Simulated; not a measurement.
# HgTe (Coloradoite, F-43m): phonons up a ladder of methods, part 2 of 3

Which level is worth its cost for the vibrations of HgTe (Coloradoite, F-43m)?

DFT PBEsol, scalar-relativistic, plane waves, PAW; PAW set soft_1 (the session's first sound run).

So far. Step 3 (Tight relaxation): The forces vanish by symmetry and the pressure is -0.002 GPa, within the tolerances set. The cell now holds 34.48 Å³/atom.

The database entry behind the starting cell differs from later determinations by our own check (about 0.5 % short), so it need not match the best structure at ambient conditions.

## 4. Phonons at this level, cutoff 420 eV, spin none

Phonons at the base level, against which the other rungs are read.

input.yaml reads:

```yaml
crystal:
  lattice:
    - [0.0, 3.2547511903, 3.2547511903]
    - [3.2547511903, 0.0, 3.2547511903]
    - [3.2547511903, 3.2547511903, 0.0]
  atoms:
    - { symbol: Hg, position: [0.0, 0.0, 0.0] }
    - { symbol: Te, position: [0.25, 0.25, 0.25] }
kpoints:
  mp_grid: { grid: [12, 12, 12] }
hamiltonian:
  xc: pbesol
  pseudopotentials: { kind: paw, paw: { folder: soft_1 }, xc_functional: pbe }
scf:
  occupations: { method: methfessel_paxton, width: 0.2 }
output:
  eigenvalues: true
phonons:
  method: dfpt
```

Run with:

```sh
$ dft run input.yaml --threads 4 --pin off --max-ram 16384MiB --backend cpu --events-out ev --progress --plain --runs-dir out
```

Numbers of over 12 decimals in the logs are rounded to 6 here.

The log of the run:

```text
zone centre: on kpoints.mp_grid the ground state, and the responses unless they are solved on pairs of k-points, stand on 163 of the mesh's 1728 k-points, reduced under 8 symmetry operations, with k and −k counted as one. Each operation leaves every solved displacement unchanged or reverses it
[...]
Crystal: 2 atoms, lattice volume = 68.958 Å³
Basis set: ecut = 420 eV, 1363 PW (Γ), exchange–correlation on 64×64×64 points (8 copies of the dense FFT grid, shifted against one another)
Bands: 22, of which v1, the nominal top of the filled ones, is band 18 counted from 1 (17 counted from 0)
Symmetry: 24 space group operations
k-points: 163 of 1728 (irreducible under 8 space group operations, time reversal used)
[...]
SCF iter   1: F=—  HF=-20571.975001 eV  |F-HF|=—  |Δ(HF+E_count)|=         —  Δρ=2.09e-2  dr2=4.13e-1  ethr=3.10e-3  ⟨swp⟩=7.0  Hψ=17534  notcnv=0
[...]
SCF iter  10: F=-20571.861541 eV  HF=-20571.861541 eV  |F-HF|=3.64e-12  |Δ(HF+E_count)|=  6.91e-11  S|Δr|=    0.00e0  Δρ=5.31e-8  dr2=1.71e-12  ethr=1.00e-12  ⟨swp⟩=8.4  Hψ=20832  notcnv=0
SCF 1 converged in 10 iterations: F = -20571.861541 eV  dr2 = 1.71e-12
[...]
DFPT response loops at Γ: preconditioner auto → none (partly filled bands, converged f_vac=0.183); β = 0.50; Broyden in place of MSR1
SCF converged after 10 iterations
[...]
Free energy (F): -20571.861541 eV
[...]
Internal energy: -20571.862155 eV  (E = F + TS)
E sigma→0 (E₀):  -20571.861694 eV
Entropy (-TS):   0.000615 eV (0.307 meV/atom)
Fermi energy:    8.285799 eV
[...]
--- Band table (eV; the first three rows and the last of 163) ---
  k-point 0: bands = [... 14 lower, 1.5342, 7.3836, 8.2398, 8.2398, 8.2398, 12.4786, 12.4786, 12.4786]
  k-point 1: bands = [... 14 lower, 1.5331, 6.8066, 8.1609, 8.1609, 8.6274, 12.3643, 12.5863, 12.5863]
  k-point 2: bands = [... 14 lower, 1.5315, 5.8662, 7.9611, 7.9611, 8.9765, 12.4613, 12.8434, 12.8434]
  k-point 162: bands = [... 14 lower, 2.1156, 2.8131, 5.6583, 5.7579, 11.2826, 12.8046, 13.4497, 14.3511]
--- Phonons (Γ-DFPT): 2 representative perturbations + reference, on 163 of 1728 k-points (Σ response iterations 6) ---
  k mesh reduced under 8 symmetry operations, with k and −k counted as one. Each operation leaves every solved displacement unchanged or reverses it
  ASR residual: 1.205e-4 → 0.000e0 eV/Å²; symmetrization residual: 1.353e-5 eV/Å²
  ASR residual per site (eV/Å²): 1.21e-4 1.11e-4
  Γ frequencies (cm⁻¹): 0.00 0.00 0.00 108.76 108.76 108.76
  non-analytic LO–TO correction: not included (Born effective charges unavailable; polar crystals: no LO–TO splitting at Γ)
```

The job ended after 23 s (4 threads of Arm Neoverse V1, shared host; peak memory 0.88 GiB; 87 s of CPU time).

The column dr2 measures how far the density is from self-consistency, as an energy; F and HF (Harris–Foulkes) agree once it is small.

Numbers from this step:

```yaml
sum_rule_residual_before_enforcement: 1.21e-4 eV/Å²
point_group: -43m
highest_optical_mode_at_the_zone_centre_no_lo_to_term: 108.8 cm⁻¹
lowest_optical_zone_centre_mode: 108.8 cm⁻¹
```

Patterns of degenerate modes are one choice out of their space. The modes at Γ (shares of kinetic energy by element, %):

| mode | frequency (cm⁻¹) | symmetry | Hg % | Te % |
| --- | --- | --- | --- | --- |
| 1 | 0.0 | acoustic | 61 | 39 |
| 2 | 0.0 | acoustic | 61 | 39 |
| 3 | 0.0 | acoustic | 61 | 39 |
| 4 | 108.8 | T2 | 39 | 61 |
| 5 | 108.8 | T2 | 39 | 61 |
| 6 | 108.8 | T2 | 39 | 61 |

Displacements in mode 4 (108.8 cm⁻¹), the largest set to 1:
```
Hg1  0.00  0.00 -0.64
Te2  0.00  0.00  1.00
```

Acoustic zeros apart, the lowest mode solved is real, 109 cm⁻¹.

## 5. Relaxation at the next level, cutoff 420 eV, spin none

LDA is the simplest rung. It overbinds, so a smaller cell is to be expected. The cell is relaxed at this level first, starting from the base cell; the level goes from PBEsol, PAW; PAW set soft_1 to LDA, PAW; PAW set soft_1.

This step: DFT LDA, scalar-relativistic, plane waves, PAW; PAW set soft_1.

input.yaml, the sections that differ from step 4:

```yaml
hamiltonian:
  xc: lda
  pseudopotentials: { kind: paw, paw: { folder: soft_1 }, xc_functional: pbe }
output:
  forces: true
  stress: true
  eigenvalues: true
relax:
  adjacent_minimum: "off"
  f_tol: 0.001
  max_steps: 60
  cell: { stress_tol: 0.01 }
# crystal, kpoints, scf: as in step 4
# phonons: removed
```

The log of the run:

```text
[...]
Crystal: 2 atoms, lattice volume = 68.958 Å³
Basis set: ecut = 420 eV, 1363 PW (Γ)
Bands: 22, of which v1, the nominal top of the filled ones, is band 18 counted from 1 (17 counted from 0)
Symmetry: 24 space group operations
[...]
k-points: 72 of 1728 (time reversal used)
[...]
k-point 71: bands = [... 14 lower, 2.3743, 2.9480, 5.8436, 5.9774, 11.7007, 13.1137, 13.7840, 14.6558]
--- Relaxed structure (4 steps of the walk, 4 accepted, 1 SCFs on fresh bases) ---
[...]
cell:  # Å, volume = 66.6089 Å³
    - [0, 3.217368, 3.217368]
    - [3.217368, 0, 3.217368]
    - [3.217368, 3.217368, 0]
  atoms:
    - { symbol: Hg, position: [0, 0, 0] }
    - { symbol: Te, position: [0.25, 0.25, 0.25] }
[key lines of the parts left out:]
SCF converged after 7 iterations
Free energy (F): -20351.574025 eV
Fermi energy:    8.657681 eV
P = ⅓ Tr σ = -0.0034 GPa (-0.034 kbar)
```

Elapsed: 16 s, on 4 threads; peak memory 0.46 GiB; 59 s of CPU time.

The steps of the relaxation:

| step | energy less that of the first step (eV) | largest force component (eV/Å) | pressure (GPa) | volume (Å³) |
| --- | --- | --- | --- | --- |
| 1 | 0.0000 | 0.0000 | -1.51 | 68.96 |
| 2 | -0.0085 | 0.0000 | 0.98 | 65.32 |
| 3 | -0.0120 | 0.0000 | -0.07 | 66.70 |
| 4 | -0.0120 | 0.0000 | 0.00 | 66.61 |
| 5* | -0.0115 | 0.0000 | 0.00 | 66.61 |

Relaxation steps marked * repeat the geometry before them on a plane-wave basis chosen anew for their cell, so energy and pressure can jump there.

Forces are held to the 24 operations that the run works with; a distortion that breaks them can't arise in this run.

| conventional cell, symmetrised | before | after | change |
| --- | --- | --- | --- |
| a (Å) | 6.510 | 6.435 | -1.1 % |
| b (Å) | 6.510 | 6.435 | -1.1 % |
| c (Å) | 6.510 | 6.435 | -1.1 % |
| volume (Å³/atom) | 34.48 | 33.30 | -3.4 % |

The relaxed structure:

```xyz
2
Lattice="0.0000 3.2174 3.2174 3.2174 0.0000 3.2174 3.2174 3.2174 0.0000" Properties=species:S:1:pos:R:3 pbc="T T T"
Hg    0.0000    0.0000    0.0000
Te    1.6087    1.6087    1.6087
```

This step gave:

```yaml
pressure: -0.003367 GPa
volume_per_atom: 33.30 Å³
```

The volume is 33.30 Å³/atom, -3.4 % against the base level.

## 6. Phonons at this level, cutoff 420 eV, spin none (run 2)

Phonons at this level's own cell.

input.yaml, the sections that differ from step 5:

```yaml
crystal:
  lattice:
    - [0.0, 3.2173679737, 3.2173679737]
    - [3.2173679737, 0.0, 3.2173679737]
    - [3.2173679737, 3.2173679737, 0.0]
  atoms:
    - { symbol: Hg, position: [0.0, 0.0, 0.0] }
    - { symbol: Te, position: [0.25, 0.25, 0.25] }
output:
  eigenvalues: true
phonons:
  method: dfpt
# kpoints, hamiltonian, scf: as in step 5
# relax: removed
```

The log of the run:

```text
[...]
Crystal: 2 atoms, lattice volume = 66.609 Å³
Basis set: ecut = 420 eV, 1291 PW (Γ), exchange–correlation on 64×64×64 points (8 copies of the dense FFT grid, shifted against one another)
Bands: 22, of which v1, the nominal top of the filled ones, is band 18 counted from 1 (17 counted from 0)
Symmetry: 24 space group operations
k-points: 163 of 1728 (irreducible under 8 space group operations, time reversal used)
[...]
k-point 1: bands = [... 14 lower, 1.7440, 7.1268, 8.5265, 8.5265, 8.9902, 12.6570, 12.8928, 12.8928]
  k-point 2: bands = [... 14 lower, 1.7420, 6.1555, 8.3112, 8.3112, 9.3194, 12.7672, 13.1621, 13.1621]
  k-point 162: bands = [... 14 lower, 2.3743, 2.9480, 5.8436, 5.9774, 11.7007, 13.1137, 13.7840, 14.6558]
[...]
ASR residual: 6.807e-5 → 0.000e0 eV/Å²; symmetrization residual: 1.703e-5 eV/Å²
  ASR residual per site (eV/Å²): 1.40e-5 6.81e-5
  Γ frequencies (cm⁻¹): 0.00 0.00 0.00 115.44 115.44 115.44
[...]
[key lines of the parts left out:]
SCF converged after 10 iterations
Free energy (F): -20351.574025 eV
Fermi energy:    8.657681 eV
```

Run time: 22 s. Hardware: 4 threads; peak memory 0.83 GiB; 82 s of CPU time.

The highest optical mode at the zone centre (no LO-TO term) is 115.4 cm⁻¹, +6.7 cm⁻¹ against the base run, at a volume -3.4 % from the base.

## 7. Relaxation at the next level, cutoff 420 eV, spin none (run 2)

PBE is the common GGA; it tends to give cells a little large. The cell is relaxed at this level first, starting from the base cell; the level goes from PBEsol, PAW; PAW set soft_1 to PBE, PAW; PAW set soft_1.

This step: DFT PBE, scalar-relativistic, plane waves, PAW; PAW set soft_1.

input.yaml reads:

```yaml
crystal:
  lattice:
    - [0.0, 3.2547511903, 3.2547511903]
    - [3.2547511903, 0.0, 3.2547511903]
    - [3.2547511903, 3.2547511903, 0.0]
  atoms:
    - { symbol: Hg, position: [0.0, 0.0, 0.0] }
    - { symbol: Te, position: [0.25, 0.25, 0.25] }
kpoints:
  mp_grid: { grid: [12, 12, 12] }
hamiltonian:
  xc: pbe
  pseudopotentials: { kind: paw, paw: { folder: soft_1 } }
scf:
  occupations: { method: methfessel_paxton, width: 0.2 }
output:
  forces: true
  stress: true
  eigenvalues: true
relax:
  adjacent_minimum: "off"
  f_tol: 0.001
  max_steps: 60
  cell: { stress_tol: 0.01 }
```

The log of the run:

```text
[...]
Crystal: 2 atoms, lattice volume = 68.958 Å³
Basis set: ecut = 420 eV, 1363 PW (Γ), exchange–correlation on 64×64×64 points (8 copies of the dense FFT grid, shifted against one another)
Bands: 22, of which v1, the nominal top of the filled ones, is band 18 counted from 1 (17 counted from 0)
Symmetry: 24 space group operations
[...]
k-points: 72 of 1728 (time reversal used)
[...]
k-point 71: bands = [... 14 lower, 1.4411, 2.3846, 5.1722, 5.2163, 10.3030, 12.1048, 12.6676, 13.6972]
--- Relaxed structure (4 steps of the walk, 4 accepted, 1 SCFs on fresh bases) ---
[...]
cell:  # Å, volume = 73.5362 Å³
    - [0, 3.325246, 3.325246]
    - [3.325246, 0, 3.325246]
    - [3.325246, 3.325246, 0]
  atoms:
    - { symbol: Hg, position: [0, 0, 0] }
    - { symbol: Te, position: [0.25, 0.25, 0.25] }
[key lines of the parts left out:]
SCF converged after 8 iterations
Free energy (F): -20795.962555 eV
Fermi energy:    7.455626 eV
P = ⅓ Tr σ = -0.0003 GPa (-0.003 kbar)
```

It took 17 s on 4 threads; peak memory 0.49 GiB.

Step by step:

| step | energy less that of the first step (eV) | largest force component (eV/Å) | pressure (GPa) | volume (Å³) |
| --- | --- | --- | --- | --- |
| 1 | 0.0000 | 0.0000 | 2.60 | 68.96 |
| 2 | -0.0281 | 0.0000 | -0.85 | 75.55 |
| 3 | -0.0338 | 0.0000 | -0.12 | 73.81 |
| 4 | -0.0339 | 0.0000 | 0.01 | 73.54 |
| 5* | -0.0348 | 0.0000 | 0.00 | 73.54 |

Relaxation steps marked * repeat the geometry before them on a plane-wave basis chosen anew for their cell, so energy and pressure can jump there.

Forces are held to the 24 operations that the run works with; a distortion that breaks them can't arise in this run.

| conventional cell, symmetrised | before | after | change |
| --- | --- | --- | --- |
| a (Å) | 6.510 | 6.650 | +2.2 % |
| b (Å) | 6.510 | 6.650 | +2.2 % |
| c (Å) | 6.510 | 6.650 | +2.2 % |
| volume (Å³/atom) | 34.48 | 36.77 | +6.6 % |

Final coordinates:

```
Hg Te
1.0
     0.00000    3.32525    3.32525
     3.32525    0.00000    3.32525
     3.32525    3.32525    0.00000
Hg Te
1 1
Direct
  0.00000 0.00000 0.00000
  0.25000 0.25000 0.25000
```

The volume is 36.77 Å³/atom, +6.6 % against the base level.

## 8. Phonons at this level, cutoff 420 eV, spin none (run 3)

Phonons at this level's own cell.

input.yaml, the sections that differ from step 7:

```yaml
crystal:
  lattice:
    - [0.0, 3.3252460801, 3.3252460801]
    - [3.3252460801, 0.0, 3.3252460801]
    - [3.3252460801, 3.3252460801, 0.0]
  atoms:
    - { symbol: Hg, position: [0.0, 0.0, 0.0] }
    - { symbol: Te, position: [0.25, 0.25, 0.25] }
output:
  eigenvalues: true
phonons:
  method: dfpt
# kpoints, hamiltonian, scf: as in step 7
# relax: removed
```

The log of the run:

```text
[...]
Crystal: 2 atoms, lattice volume = 73.536 Å³
Basis set: ecut = 420 eV, 1459 PW (Γ), exchange–correlation on 64×64×64 points (8 copies of the dense FFT grid, shifted against one another)
Bands: 22, of which v1, the nominal top of the filled ones, is band 18 counted from 1 (17 counted from 0)
Symmetry: 24 space group operations
k-points: 163 of 1728 (irreducible under 8 space group operations, time reversal used)
[...]
k-point 1: bands = [... 14 lower, 0.9542, 5.9778, 7.3418, 7.3418, 7.7611, 11.6930, 11.8928, 11.8928]
  k-point 2: bands = [... 14 lower, 0.9531, 5.1234, 7.1702, 7.1702, 8.1219, 11.7579, 12.1256, 12.1256]
  k-point 162: bands = [... 14 lower, 1.4411, 2.3846, 5.1722, 5.2163, 10.3030, 12.1048, 12.6676, 13.6972]
[...]
ASR residual: 6.140e-5 → 0.000e0 eV/Å²; symmetrization residual: 3.084e-5 eV/Å²
  ASR residual per site (eV/Å²): 6.14e-5 5.69e-5
  Γ frequencies (cm⁻¹): 0.00 0.00 0.00 96.25 96.25 96.25
[...]
[key lines of the parts left out:]
SCF converged after 10 iterations
Free energy (F): -20795.962555 eV
Fermi energy:    7.455626 eV
```

Run time: 25 s. Hardware: 4 threads; peak memory 0.91 GiB.

Patterns of degenerate modes are one choice out of their space. The modes at Γ (shares of kinetic energy by element, %):

| mode | frequency (cm⁻¹) | symmetry | Hg % | Te % |
| --- | --- | --- | --- | --- |
| 1 | 0.0 | acoustic | 61 | 39 |
| 2 | 0.0 | acoustic | 61 | 39 |
| 3 | 0.0 | acoustic | 61 | 39 |
| 4 | 96.2 | T2 | 39 | 61 |
| 5 | 96.2 | T2 | 39 | 61 |
| 6 | 96.2 | T2 | 39 | 61 |

The highest optical mode at the zone centre (no LO-TO term) is 96.2 cm⁻¹, -12.5 cm⁻¹ against the base run, at a volume +6.6 % from the base.

## 9. Relaxation at the next level, cutoff 420 eV, spin none (run 3)

PBE is the common GGA; it tends to give cells a little large. A dispersion correction is added, which pulls weakly bound parts together and so changes the cell and the soft modes. The cell is relaxed at this level first, starting from the base cell; the level goes from PBEsol, PAW; PAW set soft_1 to PBE+D3(BJ), PAW; PAW set soft_1. More than one thing changes, so a shift can't be laid on one alone.

This step: DFT PBE+D3(BJ), scalar-relativistic, plane waves, PAW; PAW set soft_1.

input.yaml reads:

```yaml
crystal:
  lattice:
    - [0.0, 3.2547511903, 3.2547511903]
    - [3.2547511903, 0.0, 3.2547511903]
    - [3.2547511903, 3.2547511903, 0.0]
  atoms:
    - { symbol: Hg, position: [0.0, 0.0, 0.0] }
    - { symbol: Te, position: [0.25, 0.25, 0.25] }
kpoints:
  mp_grid: { grid: [12, 12, 12] }
hamiltonian:
  xc: pbe
  dispersion: d3bj
  pseudopotentials: { kind: paw, paw: { folder: soft_1 } }
scf:
  occupations: { method: methfessel_paxton, width: 0.2 }
output:
  forces: true
  stress: true
  eigenvalues: true
relax:
  adjacent_minimum: "off"
  f_tol: 0.001
  max_steps: 60
  cell: { stress_tol: 0.01 }
```

The log of the run:

```text
[...]
Crystal: 2 atoms, lattice volume = 68.958 Å³
Basis set: ecut = 420 eV, 1363 PW (Γ), exchange–correlation on 64×64×64 points (8 copies of the dense FFT grid, shifted against one another)
Bands: 22, of which v1, the nominal top of the filled ones, is band 18 counted from 1 (17 counted from 0)
Symmetry: 24 space group operations
[...]
k-points: 72 of 1728 (time reversal used)
[...]
k-point 71: bands = [... 14 lower, 2.0395, 2.8348, 5.6639, 5.7437, 11.1511, 12.7951, 13.4124, 14.3652]
--- Relaxed structure (4 steps of the walk, 4 accepted, 1 SCFs on fresh bases) ---
[...]
cell:  # Å, volume = 70.1068 Å³
    - [0, 3.272730, 3.272730]
    - [3.272730, 0, 3.272730]
    - [3.272730, 3.272730, 0]
  atoms:
    - { symbol: Hg, position: [0, 0, 0] }
    - { symbol: Te, position: [0.25, 0.25, 0.25] }
[key lines of the parts left out:]
SCF converged after 7 iterations
Free energy (F): -20796.633332 eV
Fermi energy:    8.175424 eV
P = ⅓ Tr σ = -0.0010 GPa (-0.010 kbar)
```

Elapsed: 16 s, on 4 threads; peak memory 0.48 GiB; 62 s of CPU time.

Step by step:

| step | energy less that of the first step (eV) | largest force component (eV/Å) | pressure (GPa) | volume (Å³) |
| --- | --- | --- | --- | --- |
| 1 | 0.0000 | 0.0000 | 0.69 | 68.96 |
| 2 | -0.0015 | 0.0000 | -0.31 | 70.66 |
| 3 | -0.0022 | 0.0000 | -0.01 | 70.13 |
| 4 | -0.0022 | 0.0000 | 0.00 | 70.11 |
| 5* | -0.0024 | 0.0000 | 0.00 | 70.11 |

Relaxation steps marked * repeat the geometry before them on a plane-wave basis chosen anew for their cell, so energy and pressure can jump there.

The run keeps the 24 symmetry operations that it works with, so distortions that break them were not tested.

| conventional cell, symmetrised | before | after | change |
| --- | --- | --- | --- |
| a (Å) | 6.510 | 6.545 | +0.6 % |
| b (Å) | 6.510 | 6.545 | +0.6 % |
| c (Å) | 6.510 | 6.545 | +0.6 % |
| volume (Å³/atom) | 34.48 | 35.05 | +1.7 % |

Final coordinates:

```cif
data_structure
_symmetry_space_group_name_H-M 'P 1'
_symmetry_Int_Tables_number 1
_cell_length_a 4.6283
_cell_length_b 4.6283
_cell_length_c 4.6283
_cell_angle_alpha 60.000
_cell_angle_beta 60.000
_cell_angle_gamma 60.000
_cell_volume 70.11
loop_
_atom_site_label
_atom_site_type_symbol
_atom_site_fract_x
_atom_site_fract_y
_atom_site_fract_z
_atom_site_occupancy
Hg1 Hg 0.00000 0.00000 0.00000 1
Te2 Te 0.25000 0.25000 0.25000 1
```

The volume is 35.05 Å³/atom, +1.7 % against the base level.

The cell grew by 1.7 % in volume.

## 10. Phonons at this level, cutoff 420 eV, spin none (run 4)

Phonons at this level's own cell.

input.yaml, the sections that differ from step 9:

```yaml
crystal:
  lattice:
    - [0.0, 3.2727297979, 3.2727297979]
    - [3.2727297979, 0.0, 3.2727297979]
    - [3.2727297979, 3.2727297979, 0.0]
  atoms:
    - { symbol: Hg, position: [0.0, 0.0, 0.0] }
    - { symbol: Te, position: [0.25, 0.25, 0.25] }
output:
  eigenvalues: true
phonons:
  method: dfpt
# kpoints, hamiltonian, scf: as in step 9
# relax: removed
```

The log of the run:

```text
[...]
Crystal: 2 atoms, lattice volume = 70.107 Å³
Basis set: ecut = 420 eV, 1363 PW (Γ), exchange–correlation on 64×64×64 points (8 copies of the dense FFT grid, shifted against one another)
Bands: 22, of which v1, the nominal top of the filled ones, is band 18 counted from 1 (17 counted from 0)
Symmetry: 24 space group operations
k-points: 163 of 1728 (irreducible under 8 space group operations, time reversal used)
[...]
ASR residual: 9.516e-5 → 0.000e0 eV/Å²; symmetrization residual: 7.947e-6 eV/Å²
  pairwise dispersion correction: d3bj (s6 = 1.0, s8 = 0.7875, a1 = 0.4289, a2_bohr = 4.4407), with the weights of each atom's references fixed at the reference crystal's, and the forces and stress that the weights' published response gives there kept as a pressure on the atom's counted neighbours (hamiltonian.dispersion)
  ASR residual per site (eV/Å²): 9.52e-5 8.54e-5
  Γ frequencies (cm⁻¹): 0.00 0.00 0.00 107.67 107.67 107.67
[...]
[key lines of the parts left out:]
SCF converged after 10 iterations
Free energy (F): -20796.633332 eV
Fermi energy:    8.175424 eV
```

Wall time 23 s (4 threads); peak memory 0.88 GiB; 89 s of CPU time.

Patterns of degenerate modes are one choice out of their space. Modes at Γ, with each element's share of the kinetic energy:

| mode | frequency (cm⁻¹) | symmetry | Hg % | Te % |
| --- | --- | --- | --- | --- |
| 1 | 0.0 | acoustic | 61 | 39 |
| 2 | 0.0 | acoustic | 61 | 39 |
| 3 | 0.0 | acoustic | 61 | 39 |
| 4 | 107.7 | T2 | 39 | 61 |
| 5 | 107.7 | T2 | 39 | 61 |
| 6 | 107.7 | T2 | 39 | 61 |

The highest optical mode at the zone centre (no LO-TO term) is 107.7 cm⁻¹, -1.1 cm⁻¹ against the base run, at a volume +1.7 % from the base.

[end of part 2 of 3]

[Logs are printed without paths, hosts, clocks, repeated set-up lines and the standing remarks that a program may print on its own settings, such as how far it seeks lower states.]

[Hosts, paths, dates, database ids (printed as entryN), source tags and the programs' standing remarks are cut or masked in the printed files.]
